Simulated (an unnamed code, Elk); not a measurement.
# TiS (model structure) sheet: optical absorption, part 2 of 2

Aim: how much light one layer of TiS (model structure) absorbs, and at which energies. The structure is a model built here, which may or may not match a known phase. The cell is first relaxed with the unnamed code.

Elk 11.2.3 (patched build); DFT, LDA, all-electron APW+lo, Dirac cores, scalar-relativistic bands, independent-particle optical response without local fields.

So far: The starting structure; Relaxation.

### 3. Ground state

First the ground state: is it a metal or has it a gap?

This step: DFT, LDA, all-electron APW+lo, Dirac cores, scalar-relativistic bands, ground state (Elk 11.2.3 (patched build)).

The cell differs from the one that the last finished run ended in (c 30.104 → 18.925 Å).

File elk.in:

```
tasks
  0
  120

xctype
  3

nempty
  10

lorbcnd
  .true.

rgkmax
  7.0

swidth
  0.0018375

maxscl
  100

epsengy
  1e-05

sppath
  './'

avec
  6.1243783886 0.0000000000 0.0000000000
  0.0000000000 6.1235289253 0.0000000000
  0.0000000000 0.0000000000 35.7638983880

atoms
  2
  'Ti.in'
  2
  0.0495527291 1.0000000000 0.5438394467   0.000 0.000 0.000
  0.5495527291 0.5000000000 0.4561605533   0.000 0.000 0.000
  'S.in'
  2
  0.0495472709 1.0000000000 0.4145216524   0.000 0.000 0.000
  0.5495472709 0.5000000000 0.5854783476   0.000 0.000 0.000

ngridk
  10 10 1

vkloff
  0.5000 0.5000 0.0000
```

Started as:

```sh
$ OMP_NUM_THREADS=2 elk
```

Numbers of over 12 decimals in the logs are rounded to 6 here.

The program printed:

```text
┌─────────────────────────┐
│ Elk code version 11.2.3 │
└─────────────────────────┘

All units are atomic (Hartree, Bohr, etc.)

┌─────────────────────────────────────────────────┐
│ Ground-state run starting from atomic densities │
└─────────────────────────────────────────────────┘

Lattice vectors :
   6.124378389       0.000000000       0.000000000
   0.000000000       6.123528925       0.000000000
   0.000000000       0.000000000       35.76389839

Reciprocal lattice vectors :
   1.025930292       0.000000000       0.000000000
   0.000000000       1.026072610       0.000000000
   0.000000000       0.000000000      0.1756851347

Unit cell volume      :    1341.246622
Brillouin zone volume :   0.1849400471

Muffin-tin inner radius fraction :   0.1000000000E-01

Nuclei treated as point charges

Species : 1 (Ti)
 parameters loaded from : Ti.in
 name : titanium
 nuclear charge    :   -22.00000000
 electronic charge :    22.00000000
 atomic mass :    87256.20317
 muffin-tin radius :    2.363046769
 number of radial points in muffin-tin :    497
 inner part over the whole radius :   0.9722559971E-02
 number on inner part of muffin-tin    :    349
 approximate nuclear radius :   0.6805665174E-04
 number of mesh points to nuclear radius :    163
 atomic positions (lattice), magnetic fields (Cartesian) :
  1 :   0.00000000  0.00000000  0.00000000    0.00000000  0.00000000  0.00000000
  2 :   0.50000000  0.50000000  0.91232111    0.00000000  0.00000000  0.00000000

Species : 2 (S)
 parameters loaded from : S.in
 name : sulphur
 nuclear charge    :   -16.00000000
 electronic charge :    16.00000000
 atomic mass :    58450.91931
 muffin-tin radius :    2.166126205
 number of radial points in muffin-tin :    397
 inner part over the whole radius :   0.9747082020E-02
 number on inner part of muffin-tin    :    277
 approximate nuclear radius :   0.6195814986E-04
 number of mesh points to nuclear radius :    126
 atomic positions (lattice), magnetic fields (Cartesian) :
  1 :   0.99999454  0.00000000  0.87068221    0.00000000  0.00000000  0.00000000
  2 :   0.49999454  0.50000000  0.04163890    0.00000000  0.00000000  0.00000000

Total number of atoms per unit cell :    4
Total muffin-tin volume :    195.6911996
 ratio of muffin-tin to unit cell volume :   0.1459024734

Spin treatment :
 spin-unpolarised

Number of Bravais lattice symmetries :    8
Number of crystal symmetries         :    4
Crystal has no inversion symmetry
Complex Hermitian eigensolver will be used

k-point grid :     10    10     1
k-point offset :   0.5000000000      0.5000000000       0.000000000
k-point set is reduced with full crystal symmetry group
Total number of k-points :       50

Muffin-tin radius times maximum |G+k| :    7.000000000
 using average radius
Maximum |G+k| for APW functions       :    3.091072052
Maximum (1/2)|G+k|²                   :    4.777363216
Maximum |G| for potential and density :    12.00000000
Constant for pseudocharge density :    7
 order of it for each species :   14  14
 order of it for pair densities of each species (exact exchange by exxq0 0: 14) :   11   8
Radial integration step length :    1

G-vector grid sizes :     24    24   140
Number of G-vectors :    39181

Maximum angular momentum used for
 APW functions            :    8
 outer part of muffin-tin :    6
 inner part of muffin-tin :    2

Total nuclear charge    :   -76.00000000
Total core charge       :    40.00000000
Total valence charge    :    36.00000000
Total excess charge     :    0.000000000
Total electronic charge :    76.00000000

Effective Wigner radius, rₛ :    1.615110150

Number of empty states         :     40
Total number of valence states :     59
Total number of core states    :     40

Conduction state local-orbitals added automatically
Third-order local-orbitals added for an l without core states : F
Total number of local-orbitals :    232

Exchange-correlation functional :      3     0     0
 Perdew-Wang/Ceperley-Alder, Phys. Rev. B 45, 13244 (1992)
 gradient requirement :    0
 local density approximation (LDA)

Smearing type :    3
 Fermi-Dirac
Smearing width :   0.1837500000E-02
Effective electronic temperature (K) :    580.2366081

Mixing type :    3
 Broyden mixing, J. Phys. A: Math. Gen. 17, L317 (1984)

Kohn-Sham potential initialised from atomic data

┌──────────────────────────────┐
│ Self-consistent loop started │
└──────────────────────────────┘

┌─────────────────┐
│ Loop number : 1 │
└─────────────────┘

Energies :
 Fermi                       :    -0.134788
 sum of occupied eigenvalues :     -1469.5152246019
 electron kinetic            :      2515.5378950166
 core electron kinetic       :      2352.0154125416
 Coulomb                     :     -4887.7638991794
 Coulomb potential           :     -3792.7949995255
 nuclear-nuclear             :      1251.0370675721
 electron-nuclear            :     -8488.9739573224
 Hartree                     :      2350.1729905709
 Madelung                    :     -2991.3663994167
 xc potential                :     -192.25812009298
 exchange                    :     -123.59594063283
 correlation                 :     -6.119549
 electron entropic           :    -0.77470256756644E-03
 total energy                :     -2501.9422688939

Density of states at Fermi energy :    68.12017286
 (states/Hartree/unit cell)

Estimated indirect band gap :   0.3209882525E-02
 from k-point 11 to k-point 12
Estimated direct band gap   :   0.8744800041E-02
 at k-point 3

Charges :
 core                        :    40.00000000
 valence                     :    36.00000000
 interstitial                :    5.664710548
 muffin-tins (core leakage)
  species : 1 (Ti)
   atom 1                    :    20.56100948     ( -0.3522114920E-05)
   atom 2                    :    20.56100948     ( -0.3522114920E-05)
  species : 2 (S)
   atom 1                    :    14.60663525     (  0.8488471630E-04)
   atom 2                    :    14.60663525     (  0.8488471630E-04)
 total in muffin-tins        :    70.33528945
 total calculated charge     :    75.99968328
 total charge                :    76.00000000
 error                       :   0.3167216596E-03

┌─────────────────┐
│ Loop number : 2 │
└─────────────────┘

Energies :
 Fermi                       :    -0.131861
 sum of occupied eigenvalues :     -1469.3171648219
 electron kinetic            :      2515.0143379376
 core electron kinetic       :      2351.7026313500
 Coulomb                     :     -4887.7826382951
 Coulomb potential           :     -3793.2707428788
 nuclear-nuclear             :      1251.0370675721
 electron-nuclear            :     -8488.5345174935
 Hartree                     :      2349.7148116262
 Madelung                    :     -2991.1472668558
 xc potential                :     -191.06075988079
 exchange                    :     -123.59469487614
 correlation                 :     -6.119418
 electron entropic           :    -0.78701537533141E-03
 total energy                :     -2502.4832000541

Density of states at Fermi energy :    69.09589952
 (states/Hartree/unit cell)

Estimated indirect band gap :   0.1261606384E-02
 from k-point 12 to k-point 8
Estimated direct band gap   :   0.2592470225E-02
 at k-point 12

Charges :
 core                        :    40.00000000
 valence                     :    36.00000000
 interstitial                :    5.668304667
 muffin-tins (core leakage)
  species : 1 (Ti)
   atom 1                    :    20.55609525     ( -0.3522114747E-05)
   atom 2                    :    20.55609525     ( -0.3522114747E-05)
  species : 2 (S)
   atom 1                    :    14.60975242     (  0.8487785854E-04)
   atom 2                    :    14.60975242     (  0.8487785854E-04)
 total in muffin-tins        :    70.33169533
 total calculated charge     :    75.99968373
 total charge                :    76.00000000
 error                       :   0.3162734607E-03

RMS change in Kohn-Sham potential (target) :   0.1789083397     (  0.1000000000E-05)
Absolute change in total energy (target)   :   0.5409311602     (  0.1000000000E-04)

[... 15 loops left out ...]

┌──────────────────┐
│ Loop number : 18 │
└──────────────────┘

Energies :
 Fermi                       :    -0.19175178311081E-02
 sum of occupied eigenvalues :     -1460.1495753052
 electron kinetic            :      2518.3411127564
 core electron kinetic       :      2352.2924960626
 Coulomb                     :     -4888.8231359183
 Coulomb potential           :     -3806.9118895896
 nuclear-nuclear             :      1251.0370675721
 electron-nuclear            :     -8476.9262177361
 Hartree                     :      2337.0660142457
 Madelung                    :     -2985.3671911234
 xc potential                :     -171.57879847189
 exchange                    :     -123.61661337850
 correlation                 :     -6.116799
 electron entropic           :    -0.12692984731382E-02
 total energy                :     -2500.2167051700

Density of states at Fermi energy :    118.5436589
 (states/Hartree/unit cell)

Estimated indirect band gap :   0.4167781089E-03
 from k-point 28 to k-point 2
Estimated direct band gap   :   0.1107090143E-02
 at k-point 9

Charges :
 core                        :    40.00000000
 valence                     :    36.00000000
 interstitial                :    5.847529811
 muffin-tins (core leakage)
  species : 1 (Ti)
   atom 1                    :    20.50228013     ( -0.3522141659E-05)
   atom 2                    :    20.50228013     ( -0.3522141659E-05)
  species : 2 (S)
   atom 1                    :    14.57395497     (  0.8341957396E-04)
   atom 2                    :    14.57395497     (  0.8341957396E-04)
 total in muffin-tins        :    70.15247019
 total calculated charge     :    75.99970761
 total charge                :    76.00000000
 error                       :   0.2923880627E-03

RMS change in Kohn-Sham potential (target) :   0.8717840867E-08 (  0.1000000000E-05)
Absolute change in total energy (target)   :   0.2789967311E-05 (  0.1000000000E-04)

Convergence targets achieved

┌──────────────────┐
│ Loop number : 19 │
└──────────────────┘

Energies :
 Fermi                       :    -0.19175216748415E-02
 sum of occupied eigenvalues :     -1460.1495756983
 electron kinetic            :      2518.3411125975
 core electron kinetic       :      2352.2924959666
 Coulomb                     :     -4888.8231359892
 Coulomb potential           :     -3806.9118896924
 nuclear-nuclear             :      1251.0370675721
 electron-nuclear            :     -8476.9262177747
 Hartree                     :      2337.0660142133
 Madelung                    :     -2985.3671911430
 xc potential                :     -171.57879860333
 exchange                    :     -123.61661338213
 correlation                 :     -6.116799
 electron entropic           :    -0.12692984922970E-02
 total energy                :     -2500.2167054036

Density of states at Fermi energy :    118.5436612
 (states/Hartree/unit cell)

Estimated indirect band gap :   0.4167785195E-03
 from k-point 28 to k-point 9
Estimated direct band gap   :   0.1107090037E-02
 at k-point 9

Charges :
 core                        :    40.00000000
 valence                     :    36.00000000
 interstitial                :    5.847529810
 muffin-tins (core leakage)
  species : 1 (Ti)
   atom 1                    :    20.50228013     ( -0.3522141663E-05)
   atom 2                    :    20.50228013     ( -0.3522141663E-05)
  species : 2 (S)
   atom 1                    :    14.57395496     (  0.8341957491E-04)
   atom 2                    :    14.57395496     (  0.8341957491E-04)
 total in muffin-tins        :    70.15247019
 total calculated charge     :    75.99970761
 total charge                :    76.00000000
 error                       :   0.2923880643E-03

┌──────────────────────────────┐
│ Self-consistent loop stopped │
└──────────────────────────────┘

Wrote STATE.OUT
```

Numbers from this step:

- total energy: -2500 Ha
- Fermi energy: -0.05218 eV
- DOS at the Fermi level: 4.356 states/eV/cell

There are states at the Fermi level within the smearing, so the occupations stay smeared and the carriers get a Drude term.

### 4. Independent particles

With the density converged, the vertical transitions are summed over the zone.

This step: DFT, LDA, all-electron APW+lo, Dirac cores, scalar-relativistic bands, independent-particle optical response without local fields (Elk 11.2.3 (patched build)).

elk.in, as its differences from that of step 3:

```diff
@@ -1,4 +1,10 @@
 tasks
-  0
-  120
+  121
+
+optcomp
+  1 1
+  3 3
+
+intraband
+  .true.
 
@@ -17,9 +23,7 @@
 swidth
-  0.0018375
+  0.0055124
 
-maxscl
-  100
-
-epsengy
-  1e-05
+wplot
+  400 100 0
+  0.0 1.10248
```

Started as:

```sh
$ OMP_NUM_THREADS=2 elk
```

The program printed:

```text
┌─────────────────────────────────┐
│ Elk code version 11.2.3 started │
└─────────────────────────────────┘

┌────────────────────┐
│ Current task : 121 │
└────────────────────┘
Info(checkmt): changed muffin-tin radius of species 1 (Ti) from   2.4000 to   2.3630
Info(checkmt): changed muffin-tin radius of species 2 (S) from   2.2000 to   2.1661

Info(findsymcrys): atomic basis shift (lattice) :
  0.9504472709       0.000000000      0.4561605533
See GEOMETRY.OUT for new atomic positions

Info(dielectric):
 dielectric tensor written to EPSILON_ij.OUT
 optical conductivity written to SIGMA_ij.OUT
 plasma frequency written to PLASMA_ij.OUT
 for components
  i = 1, j = 1
  i = 3, j = 3

┌──────────────────┐
│ Elk code stopped │
└──────────────────┘
```

The absorbance of the free sheet, E ∥ x has structure finer than the step of the table below, so its rows give means over 0.5 eV, whole bins alone (the curve runs from 0.3 to 16.4 eV). Peaks (eV: height): 1.50: 10.8, 5.92: 15.6, 8.78: 13.2, 11.18: 15.3.

Sum at mesh points, not converged in k. Absorbance of the free sheet, E ∥ x against photon energy; means over each step:

photon energy (eV), absorbance of the free sheet, E ∥ x (%) and a bar from the least value:
```
      1.0        5.2 ##
      1.5        9.6 ###############
      2.0        7.8 #########
      2.5        4.7 
      3.0        5.2 ##
      3.5        7.3 ########
      4.0        7.1 #######
      4.5       10.3 #################
      5.0       11.6 #####################
      5.5       14.2 ############################
      6.0       14.7 ##############################
      6.5       12.0 ######################
      7.0       11.4 ####################
      7.5       10.7 ##################
      8.0        9.2 ##############
      8.5       10.4 #################
      9.0       10.7 ##################
      9.5        9.2 ##############
     10.0       10.7 ##################
     10.5       11.3 ####################
     11.0       13.3 ##########################
     11.5       11.4 ####################
     12.0        9.1 #############
     12.5        9.4 ##############
     13.0        8.6 ############
     13.5        6.4 #####
     14.0        6.9 #######
     14.5        5.6 ###
     15.0        5.7 ###
     15.5        5.8 ####
     16.0        4.6
```

The Im polarisability per area, E ∥ x has structure finer than the step of the table below, so its rows give means over 0.5 eV, whole bins alone (the curve runs from 0.3 to 16.4 eV). Peaks (eV: height): 1.50: 12.7, 5.55: 5.13.

Sum at mesh points, not converged in k. Im polarisability per area, E ∥ x against photon energy; means over each step:

```csv
photon energy (eV),"Im polarisability per area, E ∥ x (Å)"
1.0,8.91
1.5,11.1
2.0,6.76
2.5,3.09
3.0,2.84
3.5,3.57
4.0,3.01
4.5,4.00
5.0,4.17
5.5,4.74
6.0,4.57
6.5,3.32
7.0,2.89
7.5,2.53
8.0,2.00
8.5,2.16
9.0,2.12
9.5,1.68
10.0,1.88
10.5,1.91
11.0,2.21
11.5,1.78
12.0,1.32
12.5,1.31
13.0,1.14
13.5,0.801
14.0,0.837
14.5,0.651
15.0,0.633
15.5,0.628
16.0,0.474
```

### 5. Outcome

What this shows: At this level (LDA, independent particles) the TiS sheet is metallic or nearly so and absorbs 5.8 % of green light at normal incidence. The carriers' damping of 0.15 eV is typed, not computed; it shapes the response at the lowest energies. The run has no spin polarisation; magnetic order or correlation, untested here, could change the spectrum. The curves end at 16 eV, about where the summed bands run out. In the base run the cell is 18.9 Å high, and the in-plane polarisability is (ε − 1) times that height over 4π; a run in another cell uses its own height. The sum runs over mesh points 0.19 Å⁻¹ apart with no interpolation, so peaks are partly noise of the mesh, and the Drude plasma energy, a sum over the Fermi surface, isn't converged. Besides steps told in other documents, this task had 1 step that ran out of time and 1 run with a known fault of program or setting; those not told in a step above aren't shown.

[Machine, clock and banner lines and Python warnings are left out of the logs.]

[Logs are printed without paths, hosts, clocks, repeated set-up lines and the standing remarks that a program may print on its own settings, such as how far it seeks lower states.]

[Hosts, paths, dates, database ids (printed as entryN), source tags and the programs' standing remarks are cut or masked in the printed files.]
